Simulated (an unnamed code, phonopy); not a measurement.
## K: free energy at 300 K against volume, fitted and tested on a withheld row

The database entry behind the starting cell lists a temperature near 5 K, so it need not match the best structure at ambient conditions.

System: K, 1 K in the cell, space group Im-3m. From the study “Quasi-harmonic thermodynamics of K (Im-3m)”.

Method: DFT PBE, scalar-relativistic, plane waves, PAW (unnamed code). C_P at room temperature is 114 % of the classical 3R an atom; C_V is 102 %, and the rest is expansion work. In this metal the study includes the electrons' free energy, which adds a term that grows with temperature, so the heat capacities need not level off at 3R.

Results; the value marked ? is withheld:

| volume (Å³/atom) | free energy at 300 K (meV/atom) |
| --- | --- |
| 73.751 | 4.71 |
| 74.862 | 3.38 |
| 76.481 | 2.05 |
| 77.883 | 1.43 |
| 79.312 | ? |
| 80.766 | 1.51 |

**Question.** Choose a law, fit it, and give the withheld free energy at 300 K (volume = 79.312 Å³/atom).

**Law.** Energy against volume follows the Birch–Murnaghan form, which is a polynomial in the Eulerian strain: second order (which fixes B′ at 4), a parabola in t = (V/77.883)^(−2/3) − 1. In symbols, E = c0 + c1 t + c2 t², with free energy at 300 K in meV/atom.

**Fit.** Least squares on 5 rows gives c0 = 1.428, c1 = 32.7251 and c2 = 1510.91.

| volume (Å³/atom) | t | computed | fit | computed − fit |
| --- | --- | --- | --- | --- |
| 73.751 | 0.037011 | 4.71 | 4.709 | 0.001 |
| 74.862 | 0.026725 | 3.38 | 3.382 | -0.002 |
| 76.481 | 0.012184 | 2.05 | 2.051 | -0.001 |
| 77.883 | 0 | 1.43 | 1.428 | 0.002 |
| 80.766 | -0.023941 | 1.51 | 1.511 | -0.001 |

The slope vanishes at t = -0.01083, so the minimum lies at V = 77.883 × (1 + t)^(−3/2) = 79.17 Å³/atom. There B = V d²E/dV² = (4/9)(1 + t)² (d²E/dt²) / V = 2.66 GPa.

**Prediction.** At volume = 79.312 Å³/atom, t = -0.012048, so the law predicts 1.253 meV/atom. The computed value is 1.26 meV/atom, within one unit of its last digit of the prediction. The row lies between fitted rows, so this is an interpolation. The miss is of the size of the rounding of the printed values.

Wall times in the study that this comes from, which may hold more runs than are used here (unnamed code, K, 1 atom), all on 4 threads of Intel Xeon Platinum 8488C (Sapphire Rapids), shared host:

| run | level | k-mesh | cutoff | q-mesh | runs | wall time |
| --- | --- | --- | --- | --- | --- | --- |
| SCF | LDA | 6×6×6 | 420 eV | – | 1 | 1.3 s |
| cell relaxation | LDA | 12×12×12 | 420 eV | – | 3 | 0.98 to 3.4 s each |
| DFPT phonons and thermal expansion | LDA | 12×12×12 | 487.2 eV | 2×2×2 | 1 | 2 min |
| DFPT phonons and thermal expansion | LDA | 12×12×12 | 487.2 eV | 4×4×4 | 1 | 8.3 min |
| cell relaxation | PBE | 12×12×12 | 420 eV | – | 1 | 2.4 s |
| DFPT phonons and thermal expansion | PBE | 12×12×12 | 487.2 eV | 4×4×4 | 1 | 12 min |

[Hosts, paths, dates, database ids (printed as entryN), source tags and the programs' standing remarks are cut or masked in the printed files.]

[A step with changed settings may run another functional than the one named; its input shows which.]
